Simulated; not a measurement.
# H_C in SiC (F-43m), charge +1, part 2 of 2

Aim: the structure, spin and electronic states of H_C in SiC (F-43m) with charge +1. The model is a cell of 54 host atoms with 1 C taken out and 1 H put in.

Plane-wave PAW DFT, r2SCAN; relaxation and single points of a defect supercell at fixed charge in a uniform background.

So far: Starting point; Relaxing the atoms, r2SCAN.

### 3. Levels and charges at this geometry

Level of this step: plane-wave PAW DFT, r2SCAN; single point of a charged defect supercell on the structure relaxed with r2SCAN.

This run also reports how far each state near the gap is spread.

qp1.point/input.yaml

```yaml
crystal:
  checkpoint: "../qp1.relax.run"
  host: checkpoint
total_charge: 1
basis:
  ecutwfc: 500
  xc_grid: 2
hamiltonian:
  xc: r2scan
kpoints:
  mp_grid: { grid: [2, 2, 2], shift: [0.5, 0.5, 0.5] }
scf:
  occupations: { method: fixed }
  max_iter: 80
output:
  forces: true
  eigenvalues: true
  charged_corrections:
    epsilon: 7.01
    static_epsilon: 10.34
    defect_position: [0.416667, 0.416667, 0.416667]
  eigenstates: { localisation: true }
  populations: true
  band_densities: [{ bands: [v1, v1] }, { bands: [c1, c1] }]
  write_density: true
  write_potential: true
  volumetric_format: npy
checkpoint:
  read: "../qp1.relax.run"
  write: "../qp1.point.run"
  compress: false
  write_wavefunctions: false
  write_every: 100000
```

Launch:

```
dft run input.yaml --threads 4 --pin off --max-ram 7536MiB --backend cpu --events-out ev --progress --plain --runs-dir out
```

Numbers of over 12 decimals in the logs are rounded to 6 here.

The log of the run:

```text
[...]
crystal.checkpoint: the structure is that of <dir>, a `relax` run, at its step 13: its result, under r2scan at a charge of 1 e; 54 atoms read, 0 with a starting moment; crystal.structure_sha256 for this input is
[...]
Crystal: 54 atoms, lattice volume = 558.130 Å³
Basis set: ecut = 500 eV, 14163 PW (Γ), exchange–correlation on 144×144×144 points (8 copies of the dense FFT grid, shifted against one another)
Bands: 160, of which v1, the nominal top of the filled ones, is band 106 counted from 1 (105 counted from 0)
Symmetry: 1 space group operations
[...]
k-points: 4 of 8 (time reversal used)
[...]
SCF iter   1: F=—  HF=-23836.371640 eV  |F-HF|=—  |Δ(HF+E_count)|=         —  Δρ=1.02e-6  dr2=5.35e-9  dr2_τ=2.10e-10  ethr=7.98e-12  ⟨swp⟩=3.0  Hψ=1493  notcnv=0
[...]
SCF iter   2: F=-23836.371640 eV  HF=-23836.371640 eV  |F-HF|=1.73e-9  |Δ(HF+E_count)|=   2.66e-9  Δρ=6.68e-7  dr2=2.36e-9  dr2_τ=2.82e-11  ethr=2.52e-12  ⟨swp⟩=7.0  Hψ=2906  notcnv=0
SCF 1 converged in 2 iterations: F = -23836.371640 eV  dr2 = 2.36e-9
[...]
SCF converged after 2 iterations
Free energy (F): -23836.371640 eV
[...]
Internal energy: -23836.371640 eV  (E = F + TS)
E sigma→0 (E₀):  -23836.371640 eV
Fermi energy:    9.889939 eV
[...]
--- Forces (eV/Å), atoms counted from 1 ---
  atom   1  Si     0.00182062     0.00719348    -0.00209283
  atom   2  C      0.00048278    -0.00030229    -0.00048556
  [... 13 atoms left out ...]
  atom  16  C      0.00314561     0.00130550    -0.00003284
  [... 9 atoms left out ...]
  atom  26  C     -0.00229442    -0.00027238    -0.00337811
  atom  27  Si     0.00453573     0.00702375     0.00490735
  atom  28  H     -0.01314683     0.01164151    -0.01531954
  atom  29  Si    -0.00516405    -0.00160573     0.00147328
  atom  30  C     -0.00796080     0.00830360    -0.00640300
  [... 2 atoms left out ...]
  atom  33  Si     0.00956950    -0.00650305     0.01736971
  [... 6 atoms left out ...]
  atom  40  C      0.00214523    -0.00391383    -0.00443497
  [... 4 atoms left out ...]
  atom  45  Si    -0.01357835     0.00289275     0.00585097
  atom  46  C     -0.00332046     0.00538502     0.00133935
  [... 8 atoms left out ...]
  max |Σ_I F_I| component: 4.70e-3 eV/Å
--- Charged-cell corrections in eV (Makov–Payne, q = +1.000 e, ε = 7.010 of the electrons, 10.340 with the ions) ---
[...]
E_corr1          = +0.360301  (monopole, q²α_M/2εL)
  F Makov-Payne    = n/a  (the rows are of the electrons' constant alone; dft place-levels tells what screens the charge)
[...]
--- Band table (eV) ---
[...]
[... further k-points left out ...]
--- Löwdin populations: 54 sites ---
  site symbol       q [e]
     0     Si      2.8832
     1      C      5.0150
  [... 13 atoms left out ...]
    15      C      4.9822
  [... 9 atoms left out ...]
    25      C      4.9641
    26     Si      3.2190
    27      H      1.1683
    28     Si      3.2278
    29      C      4.9640
  [... 2 atoms left out ...]
    32     Si      2.9208
  [... 6 atoms left out ...]
    39      C      4.9821
  [... 4 atoms left out ...]
    44     Si      2.9205
    45      C      5.0102
  [... 8 atoms left out ...]
  spilling = 0.010284 (of n_electrons = 212.000000)
--- Band densities, each state counted as filled ---
  window                                       electrons  max residual (eV)  cut levels
  bands: [v1, v1]                               2.000000             1.4e-9           0
  bands: [c1, c1]                               2.000000             2.4e-5           0
```

Elapsed: 25 s, on 4 threads of Arm Neoverse V1, shared host; peak memory 2.3 GiB.

States next to the filling edge at the first k-point, on the run's own zero (eigenstates.tsv). The participation number counts the atoms that a state is spread over, of 54; bands count from 0.

| spin | band | energy (eV) | occupation | participation | largest share on | share |
| --- | --- | --- | --- | --- | --- | --- |
| both | 100 | 8.430 | 2.00 | 33.7 | C6 | 0.05 |
| both | 101 | 8.512 | 2.00 | 35.9 | C26 | 0.05 |
| both | 102 | 8.552 | 2.00 | 36.5 | C50 | 0.05 |
| both | 103 | 9.008 | 2.00 | 32.6 | C6 | 0.05 |
| both | 104 | 9.019 | 2.00 | 31.7 | C14 | 0.05 |
| both | 105 | 9.890 | 2.00 | 12.6 | Si27 | 0.18 |
| both | 106 | 11.771 | 0.00 | 15.8 | Si45 | 0.13 |
| both | 107 | 11.886 | 0.00 | 20.7 | Si29 | 0.15 |
| both | 108 | 12.111 | 0.00 | 34.9 | Si27 | 0.08 |
| both | 109 | 12.288 | 0.00 | 46.1 | Si27 | 0.06 |
| both | 110 | 12.319 | 0.00 | 45.7 | Si33 | 0.04 |

Under r2SCAN at the first k-point of a 2×2×2 shifted mesh, the highest filled state is spread over 13 of 54 atoms, and the lowest empty one, 1.88 eV above it, is spread over 16 of 54 atoms.

Valence electrons by atom (Löwdin), nearest atoms first, with the excess over far atoms of the same element, which can also hold differences between inequivalent host sites (the log counts sites from 0):

| atom | distance from the centre (Å) | electrons | excess |
| --- | --- | --- | --- |
| H28 | 1.00 | 1.168 | - |
| Si29 | 1.90 | 3.228 | 0.345 |
| Si27 | 1.91 | 3.219 | 0.336 |
| Si45 | 2.03 | 2.920 | 0.038 |
| Si33 | 2.04 | 2.921 | 0.038 |
| C30 | 3.00 | 4.964 | -0.049 |
| C26 | 3.00 | 4.964 | -0.049 |
| C40 | 3.03 | 4.982 | -0.031 |

Smooth density of the highest filled band in the ac plane at fractional y = 0.417, through the centre, with atoms of C within 0.45 Å of it.

Ten steps, logarithmic in the rise over the least value, from '0' (0.00 Å⁻³) to '9' (0.10 Å⁻³), each cell a mean:
```
21111012455420111012344443
53100013455421000000123456
75200003555421000110002457
87311102466421000122101357
88533321356420001233210146
67776532135521000233320013
14897532125764210133221100
24677422224665421112211112
33443256653344331000000012
33311578986411110000000001
23312689998631001011100111
34532689998642123323321344
75763589998632224554653356
88896479997534544687775457
88788468998546765577676457
66457536998636887455445445
44324533688634787523323323
22102332356532456422211112
21000121123321234433210001
22100000123310124565310001
23320001225642013677421000
23432012456664202467542101
23443113466555420124764311
22232112455423331013665421
```
Columns run along a (9.2 Å), rows up along c (9.2 Å). Atoms in or near the plane, at fractional coordinates: C at (0.08, 0.08), C at (0.08, 0.42), C at (0.08, 0.75), C at (0.41, 0.09), C at (0.41, 0.74), C at (0.75, 0.08), C at (0.75, 0.42), C at (0.74, 0.75).

Smooth density of the lowest empty band in the ac plane at fractional y = 0.417, through the centre, with atoms of C within 0.45 Å of it.

Values in units of 1e-2 Å⁻³, 13 rows by 16 columns, each cell a mean:
```
0.2 0.1 0.0 0.0 0.2 0.4 0.4 0.2 0.1 0.2 0.3 0.2 0.1 0.7 1.2 0.7
0.5 0.2 0.0 0.0 0.1 0.2 0.3 0.2 0.1 0.1 0.1 0.1 0.0 0.1 0.2 0.4
1.9 1.0 0.3 0.1 0.1 0.4 0.7 0.3 0.1 0.0 0.1 0.1 0.2 0.1 0.1 0.5
0.6 1.2 1.4 0.4 0.1 0.3 0.7 0.3 0.1 0.1 0.1 0.1 0.3 0.2 0.1 0.2
0.1 0.2 0.4 0.4 0.6 0.4 0.2 0.2 0.1 0.3 0.3 0.1 0.1 0.1 0.1 0.1
0.1 0.1 0.1 0.3 1.0 1.3 0.6 0.2 0.1 0.2 0.6 0.4 0.0 0.1 0.1 0.1
0.7 0.6 0.2 0.4 1.0 1.1 0.6 0.6 0.9 0.4 0.7 1.2 0.3 0.4 0.3 0.4
1.7 1.7 1.2 0.5 1.7 1.7 0.6 0.9 4.1 4.1 0.9 1.9 1.9 2.1 1.1 0.6
0.4 0.6 0.6 0.4 1.3 2.3 1.3 1.0 5.4 9.5 3.2 0.4 0.5 0.9 1.3 0.7
0.1 0.1 0.1 0.1 0.2 0.6 0.7 0.6 1.8 4.3 2.5 0.3 0.5 0.3 0.2 0.2
0.1 0.1 0.0 0.0 0.1 0.4 0.4 0.2 0.2 0.4 0.4 0.6 0.5 0.3 0.1 0.1
0.2 0.2 0.1 0.0 0.1 0.3 0.8 0.6 0.2 0.2 0.9 2.7 1.1 0.4 0.1 0.1
0.1 0.2 0.1 0.1 0.2 0.3 0.5 0.3 0.2 0.4 0.7 0.9 1.3 2.3 1.3 0.4
```
Columns run along a (9.2 Å), rows up along c (9.2 Å). Atoms in or near the plane, at fractional coordinates: C at (0.08, 0.08), C at (0.08, 0.42), C at (0.08, 0.75), C at (0.41, 0.09), C at (0.41, 0.74), C at (0.75, 0.08), C at (0.75, 0.42), C at (0.74, 0.75).

Valence density in the ac plane at fractional y = 0.417, through the centre, with atoms of C within 0.45 Å of it. It is the smooth field of the valence electrons, not physical close to the nuclei.

Ten even steps from '0' (0.1 e/Å³) to '9' (1.8 e/Å³), each cell a mean:
```
12222211111111111112222211
11100011111000011111000111
32100001222000002331000012
55310001344200002454100012
69731001378520002588520013
69973101379852112599852112
58985211258985212479973212
34554321235664311235553211
12222211122222211122222111
11100011111000011111000111
32100001110000001332000012
55310000000000001454200012
79741000000000001488520012
69974111000000001489952112
48986311100012211369974212
24554321110001221235654211
12222111110000121112222211
11100001221000011111100111
32100001232100001232100012
45310001355310001354200002
68741001379631001478520002
69984111379973111489952112
48996311247885211379974212
24565321123444311235664211
```
Columns run along a (9.2 Å), rows up along c (9.2 Å). Atoms in or near the plane, at fractional coordinates: C at (0.08, 0.08), C at (0.08, 0.42), C at (0.08, 0.75), C at (0.41, 0.09), C at (0.41, 0.74), C at (0.75, 0.08), C at (0.75, 0.42), C at (0.74, 0.75).

From the caveats of place-levels on the r2SCAN run of this state at a 2×2×2 shifted mesh, each cut to its opening words:

- charge +1: it parts from the run at its places by a charge that spreads by about 1.8 Å along one vector (1.3 Å or more is wide), by its potential at epsilon 7.01, taken [...]
- charge +1: its alignment with the host at atomic sites is doubtful: the mean over the far sites moves by -0.1279 eV from their farther parts to their nearer, more than [...]

### 4. What came out

* charge: +1
* total moment: none, the run has no spin polarisation
* energy gained in the first finished relaxation of this state as set up: 2.83 eV, from the randomly displaced start
* largest displacement from the ideal sites: 1.01 Å
* neighbours of H28: Si 1.63, Si 1.64, C 2.49, C 2.50, C 2.50, C 2.50 Å
* move of H28 off its site: 1.01 Å
* highest filled state at the first k-point: spread over 13 of 54 atoms
* lowest empty state at the first k-point: 1.88 eV above it, spread over 16 of 54 atoms

What this shows: At charge +1 the cell relaxes by 2.83 eV from its start (a figure that depends in part on that start) in its first finished relaxation; after the last one (r2SCAN) atoms stand up to 1.01 Å from the ideal sites; at the first k-point the highest filled state is spread over 13 of 54 atoms and the lowest empty one lies 1.88 eV above it. place-levels (r2SCAN) holds charge +1 at 0 μB, and puts (+3/+1) at 0.43 eV and (+1/0) at 1.62 eV above the valence top, with a gap of 1.71 eV. The energy fell by 2.825 eV from the randomly displaced start; against the sites as typed, H28 ends farthest off, by 1.01 Å, once the mean shift is taken out. H28 ends 1.00 Å from where it was put, so the defect's name tells the start alone. Against a neutral run at the same places, place-levels reads the difference in charge as wide (1.80 Å where it is widest against the cell, wide from 1.31 Å); the carrier so read can be that of either run. Keep in mind: r2SCAN makes the gap too small and tends to spread out bound carriers.

[Logs are printed without paths, hosts, clocks, repeated set-up lines and the standing remarks that a program may print on its own settings, such as how far it seeks lower states.]

[Hosts, paths, dates, database ids (printed as entryN), source tags and the programs' standing remarks are cut or masked in the printed files.]

[A defect's name tells the site on which it was built; relaxed atoms can leave that site.]

[For some hosts the program warned that the k-mesh of the response run may be too coarse for force constants and the static dielectric constant; such warnings are not shown here.]
